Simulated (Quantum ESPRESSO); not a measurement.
## MgO (Periclase): pressure against volume, fitted and tested on a withheld row

The database entry behind the starting cell differs from later determinations by our own check (about 0.1 % long), so it need not match the best structure at ambient conditions.

System: MgO (Periclase), 1 Mg and 1 O in the cell, space group Fm-3m. From the study “MgO (Periclase): from strain to phonon shift”.

Method: DFT PBE, scalar-relativistic, plane waves, GBRV ultrasoft pseudopotentials (Quantum ESPRESSO 7.5). Settings shared by all rows: cutoff 55 Ry, 12×12×12 k-mesh, fixed occupations, SCF threshold 1.00e-12 Ry.

Each row is one run; the cell is scaled evenly and the fractional positions agree within 0.0002.

The table, with one value held back (times on 4 MPI ranks of Intel Xeon Gold 6455B (Sapphire Rapids), shared host):

```
volume (Å³/atom)  pressure (GPa)   time
          9.0524           10.38  4.7 s
          9.3413            4.74  4.8 s
          9.6302           -0.10  3.6 s
          9.9191               ?  5.1 s
          10.208           -7.82  4.9 s
```

Q: Choose a law, fit it, and give the withheld pressure (volume = 9.9191 Å³/atom).

**Law.** The bulk modulus is B = −dP/d ln V, and it changes with volume, so the pressure is fitted as a parabola in u = ln(V/9.6302). In symbols, P = c0 + c1 u + c2 u², with pressure in GPa.

**Fit.** Least squares on 4 rows gives c0 = -0.11114, c1 = -150.311 and c2 = 309.673.

```
volume (Å³/atom)          u  computed     fit  computed − fit
          9.0524  -0.061874     10.38  10.375           0.005
          9.3413  -0.030459      4.74   4.754          -0.014
          9.6302          0     -0.10  -0.111           0.011
          10.208   0.058268     -7.82  -7.818          -0.002
```

At V = 9.6302, where u = 0, the slope gives B = −dP/d ln V = 150 GPa. The fit crosses zero pressure at u = -7.4e-4, V = 9.623 Å³/atom.

**Prediction.** At volume = 9.9191 Å³/atom, u = 0.029558, so the law predicts -4.284 GPa. The computed value is -4.26 GPa, 0.024 above the prediction (0.5 % of it). The row lies between fitted rows, so this is an interpolation.

[Host names and launcher messages were left out of these logs when they were recorded.]

[Logs are printed without paths, hosts, clocks, repeated set-up lines and the standing remarks that a program may print on its own settings, such as how far it seeks lower states.]

[Hosts, paths, dates, database ids (printed as entryN), source tags and the programs' standing remarks are cut or masked in the printed files.]
